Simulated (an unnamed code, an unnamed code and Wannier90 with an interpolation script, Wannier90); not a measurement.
# From a coarse GW mesh to bands everywhere: PbClF (Matlockite), part 2 of 3

Wanted: quasiparticle gap and band widths of PbClF (Matlockite) over the whole zone.

unnamed code; LDA, Wannier functions and G0W0, plane waves, PAW. Known limits of the many-body steps: not at the basis limit; no spin-orbit coupling; coarse k mesh.

So far. Step 2 (LDA bands): The gap is direct, at (0.000, 0.000, 0.500).

## (4) Wannier functions by Wannier90 (Cl:3p F:2p Pb:6p) on 8×8×4

Localised functions give a small Hamiltonian that interpolates between mesh points at no cost.

This step: maximally localised Wannier functions from the overlaps of LDA states (plane waves, PAW).

Input file w.win:

```
num_iter = 1200
conv_tol = 1.0e-8
conv_window = 5
dis_num_iter = 4000
dis_conv_tol = 1.0e-8
dis_mix_ratio = 0.7
write_hr = true
use_ws_distance = false
num_print_cycles = 50
! dft wannier90 interface
! projections by site (counted from 0) and shell: 2 3P, 3 3P, 4 2P, 5 2P, 0 6P, 1 6P
! states of the run's bands (counted from 1): 1-35
num_bands = 35
num_wann  = 18
dis_win_min = 0.83
dis_win_max = 13.89
dis_froz_min = 0.83
dis_froz_max = 10.89
guiding_centres = true

begin unit_cell_cart
Ang
                    4.106                      0.0                      0.0
                      0.0                    4.106                      0.0
                      0.0                      0.0                     7.23
end unit_cell_cart

begin atoms_frac
Pb                       0.0                      0.5                      0.2
Pb                       0.5                      0.0                      0.8
Cl                       0.0                      0.5                     0.65
Cl                       0.5                      0.0                     0.35
F                        0.0                      0.0                      0.0
F                        0.5                      0.5                      0.0
end atoms_frac

mp_grid = 8 8 4

[... the mesh's points ...]
```

Launch:

```bash
> OMP_NUM_THREADS=1 mpirun -n 4 wannier90.x w > wannier90.x.log
```

Numbers of over 12 decimals in the logs are rounded to 6 here.

What it wrote:

```text
TEM
                                    ------

                              Lattice Vectors (Ang)
                    a_1     4.106000   0.000000   0.000000
                    a_2     0.000000   4.106000   0.000000
                    a_3     0.000000   0.000000   7.230000

                   Unit Cell Volume:     121.89228  (Ang^3)

                        Reciprocal-Space Vectors (Ang^-1)
                    b_1     1.530245   0.000000   0.000000
                    b_2     0.000000   1.530245   0.000000
                    b_3     0.000000   0.000000   0.869044

 *----------------------------------------------------------------------------*
 |   Site       Fractional Coordinate          Cartesian Coordinate (Ang)     |
 +----------------------------------------------------------------------------+
 | pb   1   0.00000   0.50000   0.20000   |    0.00000   2.05300   1.44600    |
 | pb   2   0.50000   0.00000   0.80000   |    2.05300   0.00000   5.78400    |
 | cl   1   0.00000   0.50000   0.65000   |    0.00000   2.05300   4.69950    |
 | cl   2   0.50000   0.00000   0.35000   |    2.05300   0.00000   2.53050    |
 | f    1   0.00000   0.00000   0.00000   |    0.00000   0.00000   0.00000    |
 | f    2   0.50000   0.50000   0.00000   |    2.05300   2.05300   0.00000    |
 *----------------------------------------------------------------------------*
                                ------------
                                K-POINT GRID
                                ------------

             Grid size =  8 x  8 x  4      Total points =  256

 *---------------------------------- MAIN ------------------------------------*
 |  Number of Wannier Functions               :                18             |
 |  Number of Objective Wannier Functions     :                18             |
 |  Number of input Bloch states              :                35             |
 |  Output verbosity (1=low, 5=high)          :                 1             |
 |  Timing Level (1=low, 5=high)              :                 1             |
 |  Optimisation (0=memory, 3=speed)          :                 3             |
 |  Length Unit                               :               Ang             |
 |  Post-processing setup (write *.nnkp)      :                 F             |
 |  Using Gamma-only branch of algorithms     :                 F             |
 *----------------------------------------------------------------------------*
 *------------------------------- WANNIERISE ---------------------------------*
 |  Total number of iterations                :              1200             |
 |  Number of CG steps before reset           :                 5             |
 |  Trial step length for line search         :             2.000             |
 |  Convergence tolerence                     :         0.100E-07             |
 |  Convergence window                        :                 5             |
 |  Iterations between writing output         :                50             |
 |  Iterations between backing up to disk     :               100             |
 |  Write r^2_nm to file                      :                 F             |
 |  Write xyz WF centres to file              :                 F             |
 |  Write on-site energies <0n|H|0n> to file  :                 F             |
 |  Use guiding centre to control phases      :                 T             |
 |  Use phases for initial projections        :                 F             |
 |  Iterations before starting guiding centres:                 0             |
 |  Iterations between using guiding centres  :                 1             |
 *----------------------------------------------------------------------------*
 *------------------------------- DISENTANGLE --------------------------------*
 |  Using band disentanglement                :                 T             |
 |  Total number of iterations                :              4000             |
 |  Mixing ratio                              :             0.700             |
 |  Convergence tolerence                     :         1.000E-08             |
 |  Convergence window                        :                 3             |
 *----------------------------------------------------------------------------*
 *-------------------------------- PLOTTING ----------------------------------*
 |  Plotting Hamiltonian in WF basis          :                 T             |
 *----------------------------------------------------------------------------*

 *---------------------------------- K-MESH ----------------------------------*
 +----------------------------------------------------------------------------+
 |                    Distance to Nearest-Neighbour Shells                    |
 |                    ------------------------------------                    |
 |          Shell             Distance (Ang^-1)          Multiplicity         |
 |          -----             -----------------          ------------         |
 |             1                   0.191281                      4            |
 |             2                   0.217261                      2            |
 |             3                   0.270512                      4            |
 |             4                   0.289466                      8            |
[...]
|            ---        --------------------------------                     |
 |             1         0.000000    0.191281    0.000000                     |
 |             2         0.191281    0.000000    0.000000                     |
 |             3         0.000000    0.000000    0.217261                     |
 +----------------------------------------------------------------------------+

 Starting a new Wannier90 calculation ...

 Reading overlaps from w.mmn    : dft wannier90 interface

 Reading projections from w.amn : dft wannier90 interface

 *------------------------------- DISENTANGLE --------------------------------*
 +----------------------------------------------------------------------------+
 |                              Energy  Windows                               |
 |                              ---------------                               |
 |                   Outer:    0.83000  to   13.89000  (eV)                   |
 |                   Inner:    0.83000  to   10.89000  (eV)                   |
 +----------------------------------------------------------------------------+
   Number of target bands to extract:   18

                   Unitarised projection of Wannier functions
                   ------------------------------------------
   A_mn = <psi_m|g_n> --> S = A.A^+ --> U = S^-1/2.A
   In dis_project... done
   Using an inner window (linner = T)
   In dis_proj_froz... done

                   Extraction of optimally-connected subspace
                   ------------------------------------------
 +---------------------------------------------------------------------+<-- DIS
 |  Iter     Omega_I(i-1)      Omega_I(i)      Delta (frac.)           |<-- DIS
 +---------------------------------------------------------------------+<-- DIS
       1      32.14811812      32.12471375       7.285E-04              <-- DIS
       2      32.12579729      32.11782017       2.484E-04              <-- DIS
       3      32.11825891      32.11481709       1.072E-04              <-- DIS

             <<<      Delta < 1.000E-08  over  3 iterations     >>>
             <<< Disentanglement convergence criteria satisfied >>>

        Final Omega_I    32.11244146 (Ang^2)

 +----------------------------------------------------------------------------+

 Writing checkpoint file w.chk... done

 *------------------------------- WANNIERISE ---------------------------------*
 +--------------------------------------------------------------------+<-- CONV
 | Iter  Delta Spread     RMS Gradient      Spread (Ang^2)      Time  |<-- CONV
 +--------------------------------------------------------------------+<-- CONV

 ------------------------------------------------------------------------------
 Initial State
  WF centre and spread    1  ( -0.000000,  2.053000,  4.719874 )     1.49869319
  WF centre and spread    2  (  0.000000,  2.053000,  4.698513 )     1.46782371
  WF centre and spread    3  ( -0.000000,  2.053000,  4.698513 )     1.46782371
  WF centre and spread    4  (  2.053000, -0.000000,  2.510126 )     1.49869319
  WF centre and spread    5  (  2.053000,  0.000000,  2.531487 )     1.46782371
  WF centre and spread    6  (  2.053000, -0.000000,  2.531487 )     1.46782371
  WF centre and spread    7  ( -0.000000,  0.000000, -0.000000 )     1.13103413
  WF centre and spread    8  (  0.000000, -0.000000, -0.113059 )     1.21810540
  WF centre and spread    9  (  0.000000, -0.000000,  0.113059 )     1.21810540
  WF centre and spread   10  (  2.053000,  2.053000, -0.000000 )     1.13103413
[...]
Sum of centres and spreads ( 18.477000, 18.477000, 43.380000 )    34.40376170

      0     0.344E+02     0.0000000000       34.4037616969       0.31  <-- CONV
        O_D=      0.0844329 O_OD=      2.2068873 O_TOT=     34.4037617 <-- SPRD
 ------------------------------------------------------------------------------
 Cycle:      1
[...]
Sum of centres and spreads ( 18.477000, 18.477000, 43.380000 )    34.14018360

      1    -0.264E+00     0.3828620993       34.1401835975       0.34  <-- CONV
        O_D=      0.0753051 O_OD=      1.9524370 O_TOT=     34.1401836 <-- SPRD
 Delta: O_D= -0.9127828E-02 O_OD= -0.2544503E+00 O_TOT= -0.2635781E+00 <-- DLTA
 ------------------------------------------------------------------------------

             <<<     Delta < 1.000E-08  over  5 iterations     >>>
             <<< Wannierisation convergence criteria satisfied >>>

 Final State
[...]
WF centre and spread   14  ( -0.000000,  2.053000,  1.618745 )     3.04925363
  WF centre and spread   15  (  0.000000,  2.053000,  1.618745 )     3.04925363
  WF centre and spread   16  (  2.053000,  0.000000,  5.606603 )     2.94924256
  WF centre and spread   17  (  2.053000, -0.000000,  5.611255 )     3.04925363
  WF centre and spread   18  (  2.053000,  0.000000,  5.611255 )     3.04925363
  Sum of centres and spreads ( 18.477000, 18.477000, 43.380000 )    33.98332849

         Spreads (Ang^2)       Omega I      =    32.112441460
        ================       Omega D      =     0.068763772
                               Omega OD     =     1.802123260
    Final Spread (Ang^2)       Omega Total  =    33.983328491
 ------------------------------------------------------------------------------

 Writing checkpoint file w.chk... done

 *---------------------------------------------------------------------------*
 |                               PLOTTING                                    |
 *---------------------------------------------------------------------------*

 All done: wannier90 exiting
```

Numbers from this step:

```
gauge-invariant spread     : 32.11 Å²
diagonal spread            : 0.06876 Å²
off-diagonal spread        : 1.802 Å²
total spread               : 33.98 Å²
disentanglement steps      : 27
r.m.s. interpolation error : 4.38e-4 eV
r.m.s. error near the gap  : 5.82e-4 eV
```

Near the gap the model misses directly solved bands by 0.6 meV r.m.s. and by 6 meV at most in the window tested. This tests the starting bands, not the corrections carried with them.

Wannier functions, by row:

```tsv
function	x (Å)	y (Å)	z (Å)	spread (Å²)	nearest atom	distance (Å)
1	0	2.053	4.716	1.477	Cl3	0.016
2	0	2.053	4.698	1.481	Cl3	0.002
3	0	2.053	4.698	1.481	Cl3	0.002
4	2.053	0	2.514	1.477	Cl4	0.016
5	2.053	0	2.532	1.481	Cl4	0.002
6	2.053	0	2.532	1.481	Cl4	0.002
7	0	0	0	1.113	F5	0
8	0	0	-0.115	1.196	F5	0.115
9	0	0	0.115	1.196	F5	0.115
10	2.053	2.053	0	1.113	F6	0
11	2.053	2.053	0.115	1.196	F6	0.115
12	2.053	2.053	-0.115	1.196	F6	0.115
13	0	2.053	1.623	2.949	Pb1	0.177
14	0	2.053	1.619	3.049	Pb1	0.173
15	0	2.053	1.619	3.049	Pb1	0.173
16	2.053	0	5.607	2.949	Pb2	0.177
17	2.053	0	5.611	3.049	Pb2	0.173
18	2.053	0	5.611	3.049	Pb2	0.173
```

Frozen up to 5.50 eV; above it the model need not follow the bands. The electronic bands at the labelled points (eV, zero at the valence-band top):

```tsv
point	band 25	band 26	band 27	band 28	band 29	band 30	band 31	band 32
Γ	-1.41	-0.94	-0.94	-0.33	4.07	5.16	6.32	6.32
halfway	-0.90	-0.84	-0.38	-0.25	4.51	5.22	5.29	5.71
X	-0.88	-0.88	-0.15	-0.15	4.28	4.28	5.52	5.52
halfway	-0.82	-0.82	-0.64	-0.64	4.87	4.87	5.38	5.38
M	-1.11	-1.11	-0.53	-0.53	4.85	4.85	5.99	5.99
halfway	-1.03	-0.55	-0.49	-0.31	4.52	5.35	5.39	5.75
Γ	-1.41	-0.94	-0.94	-0.33	4.07	5.16	6.32	6.32
halfway	-1.39	-0.83	-0.83	-0.16	3.55	4.90	6.44	6.44
Z	-1.06	-0.74	-0.74	0.00	3.10	4.60	6.66	6.66
halfway	-1.02	-0.72	-0.33	-0.30	4.01	4.43	5.51	6.04
R	-0.84	-0.84	-0.18	-0.18	4.04	4.04	5.56	5.56
halfway	-0.94	-0.94	-0.66	-0.66	4.13	4.13	5.83	5.83
A	-1.83	-1.83	-0.99	-0.99	4.91	4.91	5.68	5.68
halfway	-1.03	-0.67	-0.56	-0.29	3.78	5.30	5.36	5.55
Z	-1.06	-0.74	-0.74	0.00	3.10	4.60	6.66	6.66
jump to X	-0.88	-0.88	-0.15	-0.15	4.28	4.28	5.52	5.52
halfway	-0.88	-0.88	-0.17	-0.17	4.16	4.16	5.54	5.54
R	-0.84	-0.84	-0.18	-0.18	4.04	4.04	5.56	5.56
jump to M	-1.11	-1.11	-0.53	-0.53	4.85	4.85	5.99	5.99
halfway	-1.34	-1.34	-0.73	-0.73	4.88	4.88	5.82	5.82
A	-1.83	-1.83	-0.99	-0.99	4.91	4.91	5.68	5.68
```

The same for Kohn-Sham, solved directly:

```tsv
point	band 25	band 26	band 27	band 28	band 29	band 30	band 31	band 32
Γ	-1.41	-0.94	-0.94	-0.33	4.07	5.16	6.32	6.32
X	-0.88	-0.88	-0.15	-0.15	4.28	4.28	5.52	5.52
M	-1.10	-1.10	-0.53	-0.53	4.85	4.85	5.99	5.99
Γ	-1.41	-0.94	-0.94	-0.33	4.07	5.16	6.32	6.32
Z	-1.06	-0.74	-0.74	0.00	3.10	4.60	6.66	6.66
R	-0.84	-0.84	-0.18	-0.18	4.04	4.04	5.56	5.56
A	-1.83	-1.83	-0.99	-0.99	4.91	4.91	5.68	5.68
Z	-1.06	-0.74	-0.74	0.00	3.10	4.60	6.66	6.66
X	-0.88	-0.88	-0.15	-0.15	4.28	4.28	5.52	5.52
R	-0.84	-0.84	-0.18	-0.18	4.04	4.04	5.56	5.56
M	-1.10	-1.10	-0.53	-0.53	4.85	4.85	5.99	5.99
A	-1.83	-1.83	-0.99	-0.99	4.91	4.91	5.68	5.68
```

## (5) G0W0 at every point of the mesh: 4×4×2 mesh, 458 empty bands, screening to 140 eV

Now the one-shot GW correction: screening in the RPA, then the self-energy of the levels asked for.

This step: G0W0 on LDA, plane waves, PAW.

Input file input.yaml:

```yaml
crystal:
  lattice:
    - [4.106, 0.0, 0.0]
    - [0.0, 4.106, 0.0]
    - [0.0, 0.0, 7.23]
  atoms:
    - { symbol: Pb, position: [0.0, 0.5, 0.2] }
    - { symbol: Pb, position: [0.5, 0.0, 0.8] }
    - { symbol: Cl, position: [0.0, 0.5, 0.65] }
    - { symbol: Cl, position: [0.5, 0.0, 0.35] }
    - { symbol: F, position: [0.0, 0.0, 0.0] }
    - { symbol: F, position: [0.5, 0.5, 0.0] }
kpoints:
  mp_grid: { grid: [4, 4, 2] }
hamiltonian:
  xc: lda
scf:
  occupations: { method: fixed }
gw:
  n_empty_bands: 458
  ecut_chi: 140.0
  qp_bands: [v12, c4]
  screening: { model: contour_deformation }
```

Launch:

```bash
> dft run input.yaml --threads 4 --pin off --max-ram 18432MiB --backend cpu --events-out ev --progress --plain --runs-dir out
```

What it wrote:

```text
[...]
Crystal: 6 atoms, lattice volume = 121.892 Å³
Basis set: ecut = 420 eV, 2385 PW (Γ)
Bands: 34, of which v1, the nominal top of the filled ones, is band 28 counted from 1 (27 counted from 0)
Symmetry: 16 space group operations
[...]
k-points: 12 of 32
[...]
SCF iter   1: F=—  HF=-26885.457705 eV  |F-HF|=—  |Δ(HF+E_count)|=         —  Δρ=1.37e-2  dr2=1.96e-1  ethr=1.77e-3  ⟨swp⟩=5.1  Hψ=1449  notcnv=0  defer=44
[...]
SCF iter   7: F=-26885.402103 eV  HF=-26885.402103 eV  |F-HF|=9.09e-9  |Δ(HF+E_count)|=   3.06e-7  Δρ=4.75e-6  dr2=3.85e-8  ethr=1.79e-10  ⟨swp⟩=7.0  Hψ=1810  notcnv=0
SCF 1 converged in 7 iterations: F = -26885.402103 eV  dr2 = 3.85e-8
[...]
G₀W₀ screening: q 1/12
[... further progress lines ...]
SCF converged after 7 iterations
Free energy (F): -26885.402103 eV
[...]
Internal energy: -26885.402103 eV  (E = F + TS)
E sigma→0 (E₀):  -26885.402103 eV
Fermi energy:    5.393663 eV
[...]
--- Band table (eV; the first three rows and the last of 12) ---
  k-point 0: bands = [... 24 lower, 3.9819, 4.4520, 4.4520, 5.0593, 9.4633, 10.5583, 11.7114, 11.7114, ... 2 higher]
  k-point 1: bands = [... 24 lower, 4.3365, 4.6507, 4.6507, 5.3937, 8.4914, 9.9967, 12.0503, 12.0503, ... 2 higher]
  k-point 2: bands = [... 24 lower, 4.4896, 4.5568, 5.0113, 5.1405, 9.9071, 10.6181, 10.6799, 11.1066, ... 2 higher]
  k-point 11: bands = [... 24 lower, 3.5619, 3.5619, 4.4061, 4.4061, 10.2999, 10.2999, 11.0733, 11.0733, ... 2 higher]
--- G₀W₀: contour deformation, 6 samples at zero and on the imaginary axis and 2 off it, 32 q-points, 458 empty bands' worth ---
  eigenvalues of the whole cell's RPA ε∞ on this k-mesh (on a slab, of 1 + 4πα/V) = 4.2909, 4.7691, 4.7691; static W/v taken at q = 0 is 0.217986
  bands read: the sum over 486 bands ends inside a degenerate multiplet in 1 slot, whose members it reads at an even weight; the widest, k=0: bands 486 to 487 (counted from 1) at 1/2 each
    ik  band        ε_KS         Σx   Σc(E_QP)       V_xc       Z   E_QP_lin       E_QP  E_QP is
     0    17      1.1519   -27.8971     6.2913   -20.6756  0.6939     0.1951     0.2218  root
     0    18      1.1519   -27.8971     6.2913   -20.6756  0.6939     0.1951     0.2218  root
     0    19      2.3893   -30.8086     6.5332   -23.3590  0.7084     1.4538     1.4730  root
     0    20      2.6821   -30.9934     6.5094   -23.5969  0.7107     1.7782     1.7950  root
     0    21      2.6821   -30.9934     6.5094   -23.5969  0.7107     1.7782     1.7950  root
     0    22      3.4248   -27.1700     4.7371   -21.6200  0.7369     2.5998     2.6120  root
     0    23      3.5638   -19.1439     3.2085   -14.9745  0.7340     2.5795     2.6029  root
     0    24      3.9819   -20.9865     3.4465   -16.5871  0.7351     3.0092     3.0289  root
     0    25      3.9819   -20.9865     3.4465   -16.5871  0.7351     3.0092     3.0289  root
     0    26      4.4520   -20.2306     3.0255   -16.2815  0.7436     3.5118     3.5285  root
     0    27      4.4520   -20.2306     3.0255   -16.2815  0.7436     3.5118     3.5285  root
     0    28      5.0593   -20.3686     2.5765   -16.8971  0.7570     4.1508     4.1643  root
     0    29      9.4633    -9.4432    -3.7598   -14.0566  0.8103    10.3250    10.3169  root
     0    30     10.5583    -8.9815    -4.0226   -13.9892  0.8047    11.5566    11.5434  root
[...]
11    28      4.4061   -20.4397     3.1006   -16.3573  0.7429     3.4046     3.4243  root
    11    29     10.2999   -10.5410    -3.8061   -15.2422  0.7989    11.2047    11.1949  root
    11    30     10.2999   -10.5410    -3.8061   -15.2422  0.7989    11.2047    11.1949  root
    11    31     11.0733   -11.1684    -3.7997   -16.0456  0.7919    12.1683    12.1508  root
    11    32     11.0733   -11.1684    -3.7997   -16.0456  0.7919    12.1683    12.1508  root
```

Run time: 8.8 min. Hardware: 4 threads; peak memory 1.8 GiB; 32 min of CPU time.

Numbers from this step:

```yaml
bands_summed: 486
rpa_eps_infinity_on_this_mesh_eigenvalues: 4.291, 4.769, 4.769
plane_waves_in_the_screening_matrix: 441
q_points_in_the_mesh: 32
g0w0_gap_on_the_mesh: 4.825 eV
k_of_the_valence_top: 0, 0, -0.5
k_of_the_conduction_bottom: 0, 0, -0.5
starting_gap_on_the_mesh: 3.098 eV
z_at_the_valence_top: 0.7568
z_at_the_conduction_bottom: 0.8228
least_direct_g0w0_gap_on_the_computed_points: 4.825 eV
```

The gap on the mesh goes from 3.10 eV to 4.83 eV, a correction of +1.73 eV. Between the two edge states, bare exchange in place of the xc potential would open the gap by 7.98 eV, and correlation takes back 6.25 eV.

(Part 2 of 3 ends here.)

[Paths, hosts, dates, memory and timing lines, banners, echoed tables and standing remarks are left out of the program output.]

[Logs are printed without paths, hosts, clocks, repeated set-up lines and the standing remarks that a program may print on its own settings, such as how far it seeks lower states.]

[Runs of the session that timed out or met a known fault of the program may be left out.]

[Hosts, paths, dates, database ids (printed as entryN), source tags and the programs' standing remarks are cut or masked in the printed files.]
